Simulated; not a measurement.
# The energy per atom of Pb (fcc)

Aim: the relaxed structure and energy per atom of Pb (fcc), a reference for formation energies.

Main program and level: unnamed code; plane-wave PAW DFT, LDA; relaxation of a reference phase for chemical potentials; PAW set soft_1.

## (1) Set-up

Symmetry: Fm-3m, No. 225, cubic system. Conventional cell: a = 4.950 Å, b = 4.950 Å, c = 4.950 Å, α = 90.00°, β = 90.00°, γ = 90.00°. Pb has 12 Pb at 3.50 Å nearest.

Coordinates:

```cif
data_structure
_symmetry_space_group_name_H-M 'Fm-3m'
_symmetry_Int_Tables_number 225
_cell_length_a 4.9505
_cell_length_b 4.9505
_cell_length_c 4.9505
_cell_angle_alpha 90.000
_cell_angle_beta 90.000
_cell_angle_gamma 90.000
_cell_volume 121.32
loop_
_atom_site_label
_atom_site_type_symbol
_atom_site_symmetry_multiplicity
_atom_site_Wyckoff_symbol
_atom_site_fract_x
_atom_site_fract_y
_atom_site_fract_z
_atom_site_occupancy
Pb1 Pb 4 a 0.00000 0.00000 0.00000 1
```

## (2) Reference phase

Cell and atoms are relaxed together, until forces and stress fall under their thresholds.

Contents of lda/input.yaml:

```yaml
crystal:
  lattice:
    - [0.0, 2.47525, 2.47525]
    - [2.47525, 0.0, 2.47525]
    - [2.47525, 2.47525, 0.0]
  atoms:
    - { symbol: Pb, position: [0.0, 0.0, 0.0] }
basis:
  ecutwfc: 420
  xc_grid: 2
hamiltonian:
  xc: lda
  pseudopotentials: { kind: paw, paw: { folder: soft_1 }, xc_functional: pbe }
kpoints:
  mp_grid: { grid: [13, 13, 13] }
scf:
  occupations: { method: fermi_dirac, width: 0.05 }
  max_iter: 150
output:
  forces: true
  stress: true
relax:
  f_tol: 0.01
  max_steps: 60
  cell: {}
checkpoint:
  write: "../lda.run"
  compress: false
  write_wavefunctions: false
  write_every: 100000
```

Launch:

```
$ dft run input.yaml --threads 2 --pin off --max-ram 7536MiB --backend cpu --events-out ev --progress --plain --runs-dir out
```

Numbers of over 12 decimals in the logs are rounded to 6 here.

What it wrote:

```text
[... repeated set-up lines and file paths are left out, and long positions are rounded to six places ...]
Engine: dft, aarch64-unknown-linux-gnu
Pseudopotentials: kind: paw
Pseudopotential: Pb, paw, valence charge 14, recommended cutoff 420 eV (normal), soft_1/Pb.paw
Functional definition: SPW92
  exchange = slater_x
  correlation = pw_c
Crystal: 1 atoms, lattice volume = 30.331 Å³
Basis set: ecut = 420 eV, 609 PW (Γ), exchange–correlation on 48×48×48 points (8 copies of the dense FFT grid, shifted against one another)
Bands: 11, of which v1, the nominal top of the filled ones, is band 7 counted from 1 (6 counted from 0)
Symmetry: 48 space group operations
Space group: Fm-3m (ITA 225), of the structure as read, at distance tolerance 3.1e-5 Å
k-points: 84 of 2197
Non-local potential: Pb, projectors of the file, l = 0: 2, l = 1: 2, l = 2: 2, l = 3: 1
PAW form: soft (Blöchl's): semilocal exchange-correlation on the pseudo side does not see the compensation charge
PAW frozen core: Pb, regenerated for the run's functional, and the local potential with it (the file was generated under x = pbe(κ = 0.804, μ = 0.219515), c = pbe(β = 0.066725))
PAW one-centre angular grid: Pb, 590 points (default); XC on 64 Gauss nodes
Initial density: superposition of atomic densities (chi_scale 0.1, normalization cell)
Initial wavefunctions: pseudopotential atomic-orbital guess
Functional: x = slater, c = lda
SCF iter   1: F=—  HF=-11604.154708 eV  |F-HF|=—  |Δ(HF+E_count)|=         —  Δρ=9.72e-3  dr2=3.98e-2  ethr=3.10e-3  ⟨swp⟩=6.2  Hψ=6410  notcnv=0
preconditioner: auto → none  [metal: Δε(μ)=0.072 eV  Ē_g=19.628 eV  σ=0.050 eV  W_gap=0.34  n_scr=8 (ndim 8)  ℏωp=25.2 eV  f_vac=0.000  D(μ)=0.64/eV (n_scr^D=0)  sad-step TF]
SCF iter   2: F=—  HF=-11604.140713 eV  |F-HF|=—  |Δ(HF+E_count)|=   1.40e-2  Δρ=5.37e-3  dr2=1.34e-2  ethr=2.85e-4  ⟨swp⟩=2.1  Hψ=1923  notcnv=0  defer=14
SCF iter   3: F=—  HF=-11604.134868 eV  |F-HF|=—  |Δ(HF+E_count)|=   5.85e-3  Δρ=8.68e-4  dr2=1.35e-4  ethr=9.55e-5  ⟨swp⟩=2.2  Hψ=1774  notcnv=0  defer=14
SCF iter   4: F=—  HF=-11604.134815 eV  |F-HF|=—  |Δ(HF+E_count)|=   5.24e-5  Δρ=1.31e-4  dr2=7.96e-6  ethr=9.61e-7  ⟨swp⟩=2.0  Hψ=1660  notcnv=0  defer=14
SCF iter   5: F=—  HF=-11604.134813 eV  |F-HF|=—  |Δ(HF+E_count)|=   2.23e-6  Δρ=2.43e-5  dr2=1.57e-7  ethr=5.69e-8  ⟨swp⟩=2.2  Hψ=1423  notcnv=0  defer=14
SCF iter   6: F=-11604.134813 eV  HF=-11604.134813 eV  |F-HF|=1.19e-9  |Δ(HF+E_count)|=   9.62e-9  Δρ=2.74e-6  dr2=1.15e-9  ethr=7.14e-10  ⟨swp⟩=4.2  Hψ=3008  notcnv=0
SCF 1 converged in 6 iterations: F = -11604.134813 eV  dr2 = 1.15e-9
  greatest PAW one-centre occupation: 0.979 electrons in one spin orbital (limit 2), on the Pb atom at site 0 (counted from 0), in its partial waves of l = 2
relax step   1: F+E_penalty+E_count = -11604.13481294 eV  Δ(F+E_penalty+E_count) = +0.000e0 eV  max|allowed force component| = 0.000e0 eV/Å  Δτ_max = 0.0000 Å  P = -2.007 GPa  Ω = 30.331 Å³  (6 SCF iters, dr2 threshold 1.00e-7 eV, accepted)
[... the SCF cycles and remarks between the steps are left out from here to the last step ...]
relax step   2: F+E_penalty+E_count = -11604.14341309 eV  Δ(F+E_penalty+E_count) = -8.600e-3 eV  max|allowed force component| = 0.000e0 eV/Å  Δτ_max = 0.0000 Å  P = +0.147 GPa  Ω = 28.965 Å³  energy of the carried Pulay correction = +2.376e-4 eV  (4 SCF iters, dr2 threshold 1.00e-7 eV, accepted)
relax step   3: F+E_penalty+E_count = -11604.14343401 eV  Δ(F+E_penalty+E_count) = -2.092e-5 eV  max|allowed force component| = 0.000e0 eV/Å  Δτ_max = 0.0000 Å  P = -0.013 GPa  Ω = 29.054 Å³  energy of the carried Pulay correction = +2.215e-4 eV  (3 SCF iters, dr2 threshold 5.37e-8 eV, accepted)
Initial wavefunctions: pseudopotential atomic-orbital guess (no wavefunctions were taken with the density)
iter 1 solved again at ethr=1.98e-7 eV; its pass at ethr=3.10e-3 eV (dr2=2.77e-5 eV) is discarded
SCF iter   1: F=—  HF=-11604.143221 eV  |F-HF|=—  |Δ(HF+E_count)|=         —  Δρ=6.73e-5  dr2=2.30e-7  ethr=1.98e-7  ⟨swp⟩=3.6  Hψ=9483  notcnv=0
SCF iter   2: F=—  HF=-11604.143219 eV  |F-HF|=—  |Δ(HF+E_count)|=   1.53e-6  Δρ=3.13e-5  dr2=3.95e-8  ethr=1.64e-9  ⟨swp⟩=2.0  Hψ=1414  notcnv=0
SCF iter   3: F=—  HF=-11604.143219 eV  |F-HF|=—  |Δ(HF+E_count)|=   1.47e-8  Δρ=7.07e-6  dr2=1.84e-9  ethr=2.82e-10  ⟨swp⟩=1.0  Hψ=924  notcnv=0
SCF iter   4: F=—  HF=-11604.143219 eV  |F-HF|=—  |Δ(HF+E_count)|=   1.13e-9  Δρ=4.98e-7  dr2=2.49e-11  ethr=1.31e-11  ⟨swp⟩=3.0  Hψ=1555  notcnv=0
SCF iter   5: F=-11604.143219 eV  HF=-11604.143219 eV  |F-HF|=1.82e-12  |Δ(HF+E_count)|=    0.00e0  Δρ=5.87e-8  dr2=1.14e-12  ethr=1.00e-12  ⟨swp⟩=5.3  Hψ=3367  notcnv=0
SCF 4 converged in 5 iterations: F = -11604.143219 eV  dr2 = 1.14e-12
relax step   4: F+E_penalty+E_count = -11604.14321944 eV  Δ(F+E_penalty+E_count) = +2.146e-4 eV  max|allowed force component| = 0.000e0 eV/Å  Δτ_max = 0.0000 Å  P = -0.016 GPa  Ω = 29.054 Å³  stress off target by 1.64e-2 GPa  SCF on the basis re-selected at this cell (its energy is not comparable with the rows above)  (5 SCF iters)
basis re-selected at this cell: Δ(F+E_penalty+E_count) = +2.146e-4 eV, ΔP = -0.003 GPa vs the last step (what re-selecting the basis moved, of the pressure what is left beyond the Pulay correction that the steps carried, after the strain that the cell walked [...]
SCF converged after 5 iterations
Free energy (F): -11604.143219 eV
Harris-Foulkes:  -11604.143219 eV  (|F-HF|=1.82e-12)
Internal energy: -11604.138384 eV  (E = F + TS)
E sigma→0 (E₀):  -11604.140802 eV
Entropy (-TS):   -0.004835 eV (-4.835 meV/atom)
Fermi energy:    11.534810 eV
--- Per-component energies (eV) ---
  E_band       = -29.497454
  E_kinetic    = 294.501616
  E_local      = -953.593392  (includes V_loc(G=0)·N_el)
  E_nonlocal   = 309.282756
  E_hartree    = 365.825798
  E_xc         = -204.888572
  E_vxc        = -139.526125  (∫ρ·V_xc dr)
  E_paw        = -10089.373746  (= ΣΔE_a)
  E_vpaw       = -271.813930  (= ΣTr[D̂ρ^β])
  E_aug_tail   = -0.000009  (compensation charges beyond the density's cutoff)
  E_ewald      = -1325.815210
  E_core_change = -0.077624  (= ΣΔE_core)
  E_smearing   = -0.004835  (= −TS)
  E_closure    = -0.000000  (closes the sum)
  Σ components = -11604.143219   (vs F -11604.143219, Δ=0.00e0)
--- Forces (eV/Å), atoms counted from 1 ---
  atom   1  Pb    -0.00000000     0.00000000     0.00000000
  max |Σ_I F_I| component: 1.31e-31 eV/Å
--- Stress (GPa, compression-positive) ---
       -0.016404       0.000000       0.000000
        0.000000      -0.016404       0.000000
        0.000000       0.000000      -0.016404
  P = ⅓ Tr σ = -0.0164 GPa (-0.164 kbar)
--- Relaxed structure (3 steps of the walk, 3 accepted, 1 SCFs on fresh bases) ---
  F+E_penalty+E_count = -11604.14321944 eV   max|allowed force component| = 0.000e0 eV/Å   (the final SCF, on the basis selected at the relaxed cell)
  cell:  # Å, volume = 29.0538 Å³
    - [0, 2.440007, 2.440007]
    - [2.440007, 0, 2.440007]
    - [2.440007, 2.440007, 0]
  atoms:
    - { symbol: Pb, position: [0.0, 0.0, 0.0] }
```

It took 5.5 s on 2 threads of Arm Neoverse V2, shared host; peak memory 0.29 GiB.

Relaxation path:

```csv
step,energy less that of the first step (eV),largest force component (eV/Å),pressure (GPa),volume (Å³)
1,0.0000,0.0000,-2.01,30.33
2,-0.0086,0.0000,0.15,28.96
3,-0.0086,0.0000,-0.01,29.05
4*,-0.0084,0.0000,-0.02,29.05
```

Relaxation steps marked * repeat the geometry before them on a plane-wave basis chosen anew for their cell, so energy and pressure can jump there.

```csv
"conventional cell, symmetrised",before,after,change
a (Å),4.950,4.880,-1.4 %
b (Å),4.950,4.880,-1.4 %
c (Å),4.950,4.880,-1.4 %
volume (Å³/atom),30.33,29.05,-4.2 %
```

Final coordinates:

```cif
data_structure
_symmetry_space_group_name_H-M 'P 1'
_symmetry_Int_Tables_number 1
_cell_length_a 3.4507
_cell_length_b 3.4507
_cell_length_c 3.4507
_cell_angle_alpha 60.000
_cell_angle_beta 60.000
_cell_angle_gamma 60.000
_cell_volume 29.05
loop_
_atom_site_label
_atom_site_type_symbol
_atom_site_fract_x
_atom_site_fract_y
_atom_site_fract_z
_atom_site_occupancy
Pb1 Pb 0.00000 0.00000 0.00000 1
```

Numbers from this step:

* energy per atom on the program's zero: -11604.1408 eV

The relaxation ends with a pressure of -0.02 GPa.

## (3) Results

```
volume per atom, start and end   : 30.33 and 29.05 Å³
cell vectors at the end, lengths : 3.451, 3.451, 3.451 Å
```

In words: The cell shrank by 4.2 % in volume. The energy per atom is on the program's own zero and has a meaning only in differences between runs alike.

[Logs are printed without paths, hosts, clocks, repeated set-up lines and the standing remarks that a program may print on its own settings, such as how far it seeks lower states.]

[Elemental Th, Pa, Ac and Ra were run at their measured lattice, without relaxation.]

[Hosts, paths, dates, database ids (printed as entryN), source tags and the programs' standing remarks are cut or masked in the printed files.]
